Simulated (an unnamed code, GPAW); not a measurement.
# InTe (model structure): what the settings do to the optical spectrum, part 2 of 2

Settings are changed, step by step, from a base run on InTe (model structure). The structure is a model built here, which may or may not match a known phase. The cell is first relaxed with the unnamed code.

GPAW 26.7.0; DFT, revPBE, plane-wave PAW (GPAW data sets), scalar-relativistic, RPA, optical limit.

So far. Step 6 (Scissors of 0.5 eV): The static polarisability goes from 5.18 to 4.58 Å and the strongest peak goes from 3.67 to 4.16 eV.

## (9) Fewer bands

Transitions reach only as high as the empty bands summed, and the bands left out also lower the static response.

df.py reads:

```python
from gpaw.response.df import DielectricFunction

df = DielectricFunction('full.gpw', frequencies={'type': 'nonlinear', 'domega0': 0.03, 'omega2': 8},
                        ecut=50,
                        eta=0.1,
                        nbands=37,
                        truncation='2D',
                        txt='df.txt')
for direction in ['x']:
    df.get_polarizability(xc='RPA', direction=direction, filename=f'df_{direction}.csv')
```

Launch:

```console
> OMP_NUM_THREADS=1 python df.py
```

Numbers of over 12 decimals in the logs are rounded to 6 here.

What it wrote:

```text
Using integrator: PointIntegrator
NonLinearFrequencyDescriptor(from 0.000 to 24.194 eV, 359 points)
Nonperiodic BCs:  [False False  True]
Using integrator: PointIntegrator
NonLinearFrequencyDescriptor(from 0.000 to 24.194 eV, 359 points)
Nonperiodic BCs:  [False False  True]

Calculating chi0 body with:
    Ground state adapter containing:
    Number of spins: 1
    Number of kpoints: 289
    Number of irreducible kpoints: 33
    Number of completely occupied states: 19
    Number of partially occupied states: 19

    Linear response parametrization:
    q_c: [0.0, 0.0, 0.0]
[...]
Calculating chi0 optical extensions with:
    Ground state adapter containing:
    Number of spins: 1
    Number of kpoints: 289
    Number of irreducible kpoints: 33
    Number of completely occupied states: 19
    Number of partially occupied states: 19

    Linear response parametrization:
    Number of frequency points: 359
    Planewave cutoff: 50.0
    Number of bands: 37
    Number of planewaves: 307
    Broadening (eta): 0.1
Integrating chi0 head and wings.

Symmetries of q_c:
    Direct symmetries (Uq -> q): 12
    Indirect symmetries (TUq -> q): 12
In total 24 allowed symmetries.

33 groups of equivalent kpoints. 88.581315% reduction.

Integral kind: spectral function wings
```

Numbers from this step:

| Property | Result |
| --- | --- |
| static polarisability along x | 5.130 Å |
| strongest absorbance peak | 3.670 eV |
| peak absorbance | 22.75 % |

The runs together. Absorbance of the free sheet against photon energy; read off at these points:

```tsv
photon energy (eV)	base run (%)	fewer bands (%)
0.00	0	0
0.50	0.0162	0.0161
1.00	0.0870	0.0862
1.50	0.633	0.629
2.00	2.55	2.53
2.50	3.96	3.90
3.00	14.6	14.3
3.50	18.5	18.2
3.68	22.8	22.7
4.00	11.6	11.5
4.24	13.7	13.5
4.50	11.8	11.6
5.00	11.8	11.6
5.32	16.8	16.8
5.50	14.4	14.5
6.00	12.0	-
6.50	10.3	-
7.00	7.33	-
7.50	6.74	-
8.00	6.33	-
8.50	5.66	-
9.00	4.69	-
9.50	5.32	-
10.00	4.68	-
10.50	3.26	-
11.00	2.81	-
11.50	2.45	-
12.00	2.67	-
12.50	2.79	-
13.00	2.81	-
13.50	2.91	-
14.00	2.44	-
14.50	2.15	-
15.00	2.81	-
15.50	2.37	-
16.00	2.27	-
```

The static polarisability goes from 5.18 to 5.13 Å and the strongest peak stays at 3.67 eV.

## (10) Coarser mesh, 8×8×1

A change of the response mesh tests the sum over the zone.

This step: DFT, revPBE, plane-wave PAW (GPAW data sets), scalar-relativistic, bands at fixed density (GPAW 26.7.0).

nscf.py reads:

```python
from ase.dft.bandgap import bandgap
from gpaw import GPAW, FermiDirac

calc = GPAW('gs.gpw').fixed_density(kpts={'size': (8, 8, 1), 'gamma': True}, nbands=80, convergence={'bands': 74},
                                    occupations=FermiDirac(0.001), txt='nscf.txt')
print('gap (eV)', bandgap(calc, output=None)[0])
print('direct gap (eV)', bandgap(calc, direct=True, output=None)[0])
print('top band over the Fermi level (eV)', min(calc.get_eigenvalues(kpt=k)[73] for k in range(len(calc.get_ibz_k_points()))) - calc.get_fermi_level())
calc.write('full.gpw', mode='all')
```

Launch:

```console
> OMP_NUM_THREADS=1 python nscf.py
```

What it wrote:

```text
Diagonalizing LCAO Hamiltonian
Converting LCAO to pw mode
convergence criteria:
- Maximum integral of absolute [eigenst]ate change: 4e-08 eV^2 / valence electron
maximum number of iterations: 150

SCF iterations
|iter     |      energy | eigst |  dens |
|iter:   1||             | +3.52 |       |
|iter:   2||             | +2.16 |       |
|iter:   3||             | +1.32 |       |
[...]
|iter:  19||             | -7.07 |       |
|iter:  20||             | -7.38 |       |
|iter:  21||             | -7.58c|       |
SCF steps: 21
  __  _  _
 | _ |_)|_||  |
 |__||  | ||/\| - 26.7.0

Versions:
  Python: 3.12.14
  ASE:    3.29.0
  Numpy:  2.5.5
  Scipy:  1.18.1
  Libxc:  7.0.0

Input parameters:
  mode=PW(ecut=450.000000),
  convergence={'bands': 74},
  gpts=array([ 24,  24, 105]),
  kpts=MonkhorstPack(size=(8, 8, 1), gamma=True),
  maxiter=150,
  nbands=80,
  occupations=Occupations(name='fermi-dirac', width=0.001, fixmagmom=False),
  parallel={},
  xc=XC(name='revPBE')

--- standard output ---
gap (eV) 1.206896
direct gap (eV) 1.251619
top band over the Fermi level (eV) 16.396042
```

This step gave:

- gap on the k-mesh: 1.207 eV

## (11) Dielectric function on the coarser mesh, 8×8×1

The spectrum is a sum over the zone, so the mesh is the first thing to converge.

This step: DFT, revPBE, plane-wave PAW (GPAW data sets), scalar-relativistic, RPA, optical limit (GPAW 26.7.0).

Edit df.py of step 9 so:

```diff
@@ -5,3 +5,3 @@
                         eta=0.1,
-                        nbands=37,
+                        nbands=74,
                         truncation='2D',
```

Launch:

```console
> OMP_NUM_THREADS=1 python df.py
```

What it wrote:

```text
Using integrator: PointIntegrator
NonLinearFrequencyDescriptor(from 0.000 to 32.540 eV, 405 points)
Nonperiodic BCs:  [False False  True]
Using integrator: PointIntegrator
NonLinearFrequencyDescriptor(from 0.000 to 32.540 eV, 405 points)
Nonperiodic BCs:  [False False  True]

Calculating chi0 body with:
    Ground state adapter containing:
    Number of spins: 1
    Number of kpoints: 64
    Number of irreducible kpoints: 10
    Number of completely occupied states: 19
    Number of partially occupied states: 19

    Linear response parametrization:
    q_c: [0.0, 0.0, 0.0]
[...]
Calculating chi0 optical extensions with:
    Ground state adapter containing:
    Number of spins: 1
    Number of kpoints: 64
    Number of irreducible kpoints: 10
    Number of completely occupied states: 19
    Number of partially occupied states: 19

    Linear response parametrization:
    Number of frequency points: 405
    Planewave cutoff: 50.0
    Number of bands: 74
    Number of planewaves: 307
    Broadening (eta): 0.1
Integrating chi0 head and wings.

Symmetries of q_c:
    Direct symmetries (Uq -> q): 12
    Indirect symmetries (TUq -> q): 12
In total 24 allowed symmetries.

10 groups of equivalent kpoints. 84.375% reduction.

Integral kind: spectral function wings
```

Read-outs, printed or worked out from the files:

```
static polarisability along x : 5.393 Å
```

The sum runs over mesh points 0.20 Å⁻¹ apart with no interpolation, so peaks are partly noise of the mesh; over so small a direct gap single mesh points weigh heavily, so ε∞, n and their changes from run to run can be far off.

The absorbance of the free sheet has structure finer than the step of the table below, so its rows give means over 0.5 eV, whole bins alone (the curve runs from 0 to 16.3 eV). Peaks (eV: height): base run 3.68: 22.8, 5.32: 16.8; dielectric function on the coarser mesh, 8×8×1 1.63: 4.00, 3.51: 22.3, 4.33: 16.4, 5.12: 16.8, 5.97: 15.4.

The runs together. Table of absorbance of the free sheet by photon energy; means over each step:

```tsv
photon energy (eV)	base run (%)	dielectric function on the coarser mesh, 8×8×1 (%)
0.5	0.0182	0.0223
1.0	0.0959	0.136
1.5	0.791	1.85
2.0	2.65	1.51
2.5	5.27	6.68
3.0	13.7	13.2
3.5	19.0	20.0
4.0	13.9	11.3
4.5	12.2	14.1
5.0	12.9	13.5
5.5	14.7	12.9
6.0	12.3	14.2
6.5	9.78	8.63
7.0	7.49	7.57
7.5	6.58	6.57
8.0	6.32	6.35
8.5	5.71	5.91
9.0	4.86	4.63
9.5	5.27	5.31
10.0	4.80	4.81
10.5	3.36	3.30
11.0	2.76	2.99
11.5	2.37	2.30
12.0	2.64	2.53
12.5	2.92	2.96
13.0	2.87	2.78
13.5	2.87	2.90
14.0	2.42	2.54
14.5	2.23	2.31
15.0	2.64	2.48
15.5	2.41	2.38
16.0	2.37	2.38
```

The static polarisability goes from 5.18 to 5.39 Å.

## (12) Result

Missteps, static runs and runs along another axis are left out of this table.

Results by setting:

```tsv
no.	run	static polarisability along x (Å)
1	dielectric function, RPA	5.180
2	scissors of 0.5 eV	4.585
3	broadening, 0.3 eV	5.143
4	fewer bands	5.130
5	dielectric function on the coarser mesh, 8×8×1 (k not converged)	5.393
```

## (13) Results

| Item | Value |
| --- | --- |
| static polarisability along x | 5.18 Å |
| strongest absorbance peak | 3.67 eV |
| peak absorbance | 22.9 % |

What this shows: The static polarisability moves most in “scissors of 0.5 eV” (-11 %) and “dielectric function on the coarser mesh, 8×8×1” (+4 %). It changes by under 1 % in “fewer bands” and “broadening, 0.3 eV”. In the base run the highest peak of the absorbance is 22.9 % of normally incident light, at 3.67 eV (E ∥ x, up to 16 eV). Across the runs of step 12 the static polarisability along x runs from 4.58 Å (scissors of 0.5 eV) to 5.39 Å (dielectric function on the coarser mesh, 8×8×1 (k not converged)). Excitons and phonon-assisted transitions are missing; revPBE gaps are as a rule too small, which pulls the onset down and the polarisability up. Spin-orbit coupling is left out although heavy atoms are present. The sum runs over mesh points, so small or evenly spaced maxima can still be ripples of the mesh. The curves end at 16 eV, about where the summed bands run out. GPAW gives the polarisability directly, with the Coulomb interaction cut off across the sheet. The mesh misses the corner K of the hexagonal zone, so gaps read from it can be too wide where band edges lie there. Besides steps told in other documents, this task had 1 step that the program refused or didn't finish; those not told in a step above aren't shown.

[Machine, clock and banner lines and Python warnings are left out of the logs.]

[Logs are printed without paths, hosts, clocks, repeated set-up lines and the standing remarks that a program may print on its own settings, such as how far it seeks lower states.]

[Hosts, paths, dates, database ids (printed as entryN), source tags and the programs' standing remarks are cut or masked in the printed files.]
